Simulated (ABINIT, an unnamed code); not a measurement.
# K2Te (Fm-3m): G0W0 with ABINIT, start to end

Aim: the G0W0 gap of K2Te (Fm-3m) on LDA, step by step.

Main program and level: ABINIT 10.8.3; LDA and many-body steps on it, plane waves.

This is a report of a sequence of runs, with most program output left out.

The database entry behind the starting cell differs from later determinations by our own check (0.1 to 0.3 % short, probably kX units), so it need not match the best structure at ambient conditions.

**1. Set-up**

The structure is cubic, space group Fm-3m (No. 225). The conventional cell has a = 8.152 Å, b = 8.152 Å, c = 8.152 Å, α = 90.00°, β = 90.00°, γ = 90.00°. Nearest to K lie 4 Te at 3.53 Å. Nearest to Te lie 8 K at 3.53 Å. Farther neighbours and most contacts between anions are not listed.

The cell and positions come from the Crystallography Open Database and are kept as given unless a step says otherwise. Spin-orbit coupling is left out unless a step names it.

**2. Ground state**

This step: ABINIT 10.8.3; DFT, LDA, plane waves, norm-conserving pseudopotentials.

The ground-state density comes first.

run.abi

```
acell 3*1.0 Angstrom
rprim 
  -0.000000000000 4.076000000000 4.076000000000
  4.076000000000 -0.000000000000 4.076000000000
  4.076000000000 4.076000000000 -0.000000000000
ntypat 2
znucl 19 52
natom 3
typat 1 1 2
xred 
  0.250000000000 0.250000000000 0.250000000000
  0.750000000000 0.750000000000 0.750000000000
  0.000000000000 0.000000000000 0.000000000000
pp_dirpath "pseudos"
pseudos "K.upf, Te.upf"
ecut 39
ngkpt 4 4 4
nshiftk 1
shiftk 0 0 0
kptopt 1
chksymbreak 0
nband 26
occopt 1
tolvrs 1e-10
nstep 60
prtwf 0
optforces 0
optstress 0
indata_prefix "in"
outdata_prefix "out"
tmpdata_prefix "tmp"
```

Started as:

```bash
OMP_NUM_THREADS=1 mpirun -n 4 abinit run.abi > log
```

Wall time 47 s (4 MPI ranks of Intel Xeon Platinum 8259CL at 2.50GHz (Skylake/Cascade Lake), shared host); peak memory 0.54 GiB; 3.1 min of CPU time.

This step gave:

```yaml
total_energy: -9276.5967 eV
gap: 1.962 eV
k_of_the_valence_top: 0.5, 0, 0
k_of_the_conduction_bottom: 0, 0, 0
least_direct_gap: 2.020 eV
```

The gap is indirect, with the least direct gap 0.06 eV higher.

**3. Bands along the symmetry lines**

The cheap functional maps the bands first; the places of the edges decide which points the dearer methods must see.

run.abi

```
acell 3*1.0 Angstrom
rprim 
  -0.000000000000 4.076000000000 4.076000000000
  4.076000000000 -0.000000000000 4.076000000000
  4.076000000000 4.076000000000 -0.000000000000
ntypat 2
znucl 19 52
natom 3
typat 1 1 2
xred 
  0.250000000000 0.250000000000 0.250000000000
  0.750000000000 0.750000000000 0.750000000000
  0.000000000000 0.000000000000 0.000000000000
pp_dirpath "pseudos"
pseudos "K.upf, Te.upf"
ecut 39
iscf -2
irdden 1
kptopt 0
nkpt 50
kpt 
  0.00000000 0.00000000 0.00000000
  0.06250000 0.00000000 0.06250000
  0.12500000 0.00000000 0.12500000
  0.18750000 0.00000000 0.18750000
  0.25000000 0.00000000 0.25000000
  0.31250000 0.00000000 0.31250000
  0.37500000 0.00000000 0.37500000
  0.43750000 0.00000000 0.43750000
  0.50000000 0.00000000 0.50000000
  0.51562500 0.03125000 0.51562500
  0.53125000 0.06250000 0.53125000
  0.54687500 0.09375000 0.54687500
  0.56250000 0.12500000 0.56250000
  0.57812500 0.15625000 0.57812500
  0.59375000 0.18750000 0.59375000
  0.60937500 0.21875000 0.60937500
  0.62500000 0.25000000 0.62500000
  0.37500000 0.37500000 0.75000000
  0.32812500 0.32812500 0.65625000
  0.28125000 0.28125000 0.56250000
  0.23437500 0.23437500 0.46875000
  0.18750000 0.18750000 0.37500000
  0.14062500 0.14062500 0.28125000
  0.09375000 0.09375000 0.18750000
  0.04687500 0.04687500 0.09375000
  0.00000000 0.00000000 0.00000000
  0.06250000 0.06250000 0.06250000
  0.12500000 0.12500000 0.12500000
  0.18750000 0.18750000 0.18750000
  0.25000000 0.25000000 0.25000000
  0.31250000 0.31250000 0.31250000
  0.37500000 0.37500000 0.37500000
  0.43750000 0.43750000 0.43750000
  0.50000000 0.50000000 0.50000000
  0.50000000 0.46875000 0.53125000
  0.50000000 0.43750000 0.56250000
  0.50000000 0.40625000 0.59375000
  0.50000000 0.37500000 0.62500000
  0.50000000 0.34375000 0.65625000
  0.50000000 0.31250000 0.68750000
  0.50000000 0.28125000 0.71875000
  0.50000000 0.25000000 0.75000000
  0.50000000 0.21875000 0.71875000
  0.50000000 0.18750000 0.68750000
  0.50000000 0.15625000 0.65625000
  0.50000000 0.12500000 0.62500000
  0.50000000 0.09375000 0.59375000
  0.50000000 0.06250000 0.56250000
  0.50000000 0.03125000 0.53125000
  0.50000000 0.00000000 0.50000000
istwfk *1
nband 28
nbdbuf 2
tolwfr 1e-08
nstep 40
prtwf 0
prtvol 0
indata_prefix "in"
outdata_prefix "out"
tmpdata_prefix "tmp"
```

Elapsed: 2.7 min, on 4 MPI ranks; peak memory 0.6 GiB; 11 min of CPU time.

This step gave:

- gap: 1.962 eV
- k of the valence top: 0.2812, 0.2812, 0.5625
- k of the conduction bottom: 0, 0, 0
- least direct gap: 2.020 eV

The gap is 1.962 eV, as in the run before at this level.

Electronic bands along the path, in eV, zero at the top of the highest filled band:

| point | band 18 | band 19 | band 20 | band 21 | band 22 | band 23 | band 24 | band 25 |
| --- | --- | --- | --- | --- | --- | --- | --- | --- |
| Γ | -8.64 | -0.06 | -0.06 | -0.06 | 1.96 | 4.85 | 4.85 | 6.39 |
| halfway | -8.55 | -0.57 | -0.04 | -0.04 | 3.21 | 4.35 | 5.02 | 5.25 |
| X | -8.47 | -0.82 | -0.02 | -0.02 | 2.98 | 4.14 | 5.85 | 6.22 |
| halfway | -8.47 | -0.77 | -0.10 | -0.02 | 3.06 | 4.24 | 5.85 | 5.96 |
| U | -8.47 | -0.63 | -0.29 | -0.01 | 3.28 | 4.44 | 5.59 | 5.69 |
| jump to K | -8.47 | -0.63 | -0.29 | -0.01 | 3.28 | 4.44 | 5.59 | 5.69 |
| halfway | -8.55 | -0.54 | -0.12 | -0.01 | 3.36 | 4.61 | 4.77 | 5.44 |
| Γ | -8.64 | -0.06 | -0.06 | -0.06 | 1.96 | 4.85 | 4.85 | 6.39 |
| halfway | -8.57 | -0.50 | -0.03 | -0.03 | 2.98 | 4.83 | 4.83 | 5.53 |
| L | -8.50 | -0.75 | 0.00 | 0.00 | 3.79 | 4.49 | 4.87 | 4.87 |
| halfway | -8.49 | -0.62 | -0.25 | -0.01 | 3.69 | 4.37 | 5.12 | 5.19 |
| W | -8.47 | -0.46 | -0.46 | -0.05 | 3.29 | 4.90 | 4.90 | 5.48 |
| halfway | -8.47 | -0.72 | -0.16 | -0.04 | 3.12 | 4.35 | 5.59 | 5.91 |
| X | -8.47 | -0.82 | -0.02 | -0.02 | 2.98 | 4.14 | 5.85 | 6.22 |

**4. Empty states on the mesh, 2×2×2 mesh, 265 bands**

The sums over transitions need many empty states on a uniform mesh; this step solves for them.

run.abi

```
acell 3*1.0 Angstrom
rprim 
  -0.000000000000 4.076000000000 4.076000000000
  4.076000000000 -0.000000000000 4.076000000000
  4.076000000000 4.076000000000 -0.000000000000
ntypat 2
znucl 19 52
natom 3
typat 1 1 2
xred 
  0.250000000000 0.250000000000 0.250000000000
  0.750000000000 0.750000000000 0.750000000000
  0.000000000000 0.000000000000 0.000000000000
pp_dirpath "pseudos"
pseudos "K.upf, Te.upf"
ecut 39
ngkpt 2 2 2
nshiftk 1
shiftk 0 0 0
kptopt 1
chksymbreak 0
iscf -2
irdden 1
istwfk *1
nband 265
nbdbuf 24
tolwfr 1e-09
nstep 60
prtvol 0
indata_prefix "in"
outdata_prefix "out"
tmpdata_prefix "tmp"
```

Started as:

```bash
OMP_NUM_THREADS=1 mpirun -n 3 abinit run.abi > log
```

The job ended after 4.1 min (3 MPI ranks; peak memory 0.45 GiB).

This step gave:

| Property | Result |
| --- | --- |
| gap | 1.962 eV |
| k of the valence top | 0.5, 0, 0 |
| k of the conduction bottom | 0, 0, 0 |
| least direct gap | 2.020 eV |
| k points computed | 3 |
| lowest point of the top converged band, above the valence top | 74.2087 eV |

On this mesh the gap is 1.962 eV.

**5. Screening, 2×2×2 mesh, 241 bands, screening to 176.9 eV**

The RPA dielectric matrix is built and inverted for each q.

This step: RPA screening on LDA, plane waves, norm-conserving pseudopotentials.

Changes to run.abi since step 4:

```diff
@@ -21,10 +21,11 @@
 chksymbreak 0
-iscf -2
-irdden 1
 istwfk *1
-nband 265
-nbdbuf 24
-tolwfr 1e-09
-nstep 60
-prtvol 0
+occopt 1
+irdwfk 1
+optdriver 3
+nband 241
+ecuteps 6.5
+inclvkb 2
+awtr 1
+symchi 1
 indata_prefix "in"
```

Started as:

```bash
OMP_NUM_THREADS=1 mpirun -n 4 abinit run.abi > log
```

Elapsed: 66 s, on 4 MPI ranks; peak memory 2.1 GiB; 4.4 min of CPU time.

Numbers from this step:

```yaml
eps_infinity_with_local_fields_on_this_mesh_along_the_program_s_q_direction: 4.808
the_same_without_local_fields: 6.002
plasma_frequency: 20.68 eV
plane_waves_in_the_screening_matrix: 725
```

Local fields lower ε∞ by 20 %. On a Γ-centred mesh this coarse the value itself is usually too large, while a short band sum pulls it down.

**6. Self-energy, 2×2×2 mesh, 241 bands, screening to 176.9 eV**

The self-energy is evaluated for the states that the input lists, and the levels follow from it, in one-shot runs by the linearised quasiparticle equation.

This step: G0W0 on LDA, plane waves, norm-conserving pseudopotentials.

Changes to run.abi since step 5:

```diff
@@ -24,8 +24,17 @@
 irdwfk 1
-optdriver 3
+optdriver 4
 nband 241
+gwcalctyp 0
+ecutsigx 39
+symsigma 1
+nkptgw 2
+kptgw 
+  0.5000000000 0.0000000000 0.0000000000
+  0.0000000000 0.0000000000 0.0000000000
+bdgw 
+  20 23
+  19 24
 ecuteps 6.5
-inclvkb 2
-awtr 1
-symchi 1
+irdscr 1
+ppmodel 1
 indata_prefix "in"
```

Wall time 69 s (4 MPI ranks); peak memory 2.3 GiB; 4.6 min of CPU time.

Numbers from this step:

```yaml
g0w0_gap_on_the_points_computed: 3.353 eV
starting_gap_on_the_mesh: 1.962 eV
k_of_the_valence_top: 0.5, 0, 0
k_of_the_conduction_bottom: 0, 0, 0
z_at_the_valence_top: 0.792
z_at_the_conduction_bottom: 0.829
least_direct_g0w0_gap_on_the_computed_points: 3.397 eV
```

The gap on the mesh goes from 1.96 eV to 3.35 eV, a correction of +1.39 eV.

Limits: finite bands, cutoff and mesh; no spin-orbit coupling; coarse k mesh. v1 is the top filled band, c1 the lowest empty one. Levels before and after the correction, in eV, zero at the valence-band top of each column:

|  | conduction bottom | valence top |
| --- | --- | --- |
| Kohn-Sham | 1.96 | 0.00 |
| G0W0 | 3.35 | 0.00 |

|  | level | energy (eV) |
| --- | --- | --- |
| Kohn-Sham | (0.5 0 0) v2-v1 | 0.000 |
| Kohn-Sham | (0.5 0 0) c1 | 3.786 |
| Kohn-Sham | (0.5 0 0) c2 | 4.492 |
| Kohn-Sham | Γ v3-v1 | -0.059 |
| Kohn-Sham | Γ c1 | 1.962 |
| Kohn-Sham | Γ c2-c3 | 4.854 |
| G0W0 | (0.5 0 0) v2-v1 | 0.000 |
| G0W0 | (0.5 0 0) c1 | 5.310 |
| G0W0 | (0.5 0 0) c2 | 5.827 |
| G0W0 | Γ v3-v1 | -0.044 |
| G0W0 | Γ c1 | 3.353 |
| G0W0 | Γ c2-c3 | 6.815 |

**7. Where the time went**

Times are wall times on the hardware named with each run, good to a factor of about two.

| step | time | share | memory (GiB) |
| --- | --- | --- | --- |
| ground state | 47 s | 8 % | 0.54 |
| bands along the symmetry lines | 2.7 min | 27 % | 0.6 |
| empty states on the mesh | 4.1 min | 42 % | 0.45 |
| screening | 66 s | 11 % | 2.1 |
| self-energy | 69 s | 12 % | 2.3 |

**8. Outcome**

```
LDA gap              : 1.96 eV, indirect
G0W0 gap on the mesh : 3.35 eV
GW settings          : 2×2×2 mesh, 241 bands, screening to 176.9 eV, Godby-Needs plasmon pole
known limits         : not at the basis limit; no spin-orbit coupling; coarse k mesh
```

In words: G0W0 moves the gap on the mesh from 1.96 eV to 3.35 eV (+1.39 eV), with Z of 0.79 and 0.83 at the edges. Local fields lower the RPA ε∞ on this mesh from 6.00 to 4.81; a Γ-centred mesh this coarse tends to raise both, most where the direct gap is narrow, while a short band sum lowers them. Only 2 of the mesh's irreducible points were corrected, so a valley elsewhere could overtake. The dearest step here is «empty states on the mesh». Bands and cutoff are finite, so the gap is not at the basis limit. The miss can reach some tenths of an eV and take either sign; the mesh is an error of its own. In the G0W0 run levels were corrected at 2 k points alone, so a gap called «on the mesh» is the least over those, and an edge elsewhere would be missed. The 2×2×2 mesh is coarse for this cell, which bears on the long-range parts of exchange and screening. The many-body steps are scalar-relativistic: spin-orbit coupling is not in them.

[Paths, hosts, dates, memory and timing lines, banners, echoed tables and standing remarks are left out of the program output.]

[Logs are printed without paths, hosts, clocks, repeated set-up lines and the standing remarks that a program may print on its own settings, such as how far it seeks lower states.]

[Runs of the session that timed out or met a known fault of the program may be left out.]

[Hosts, paths, dates, database ids (printed as entryN), source tags and the programs' standing remarks are cut or masked in the printed files.]

[G0W0 gaps are taken among the corrected bands and points alone; a level outside them can change the order at an edge.]

[Where the unnamed code stands beside ABINIT at settings called matched, ABINIT's density can come from a denser mesh and the files from another edition; pairs whose starting gaps differed by over 0.03 eV were left out, so agreement reads better than it is.]
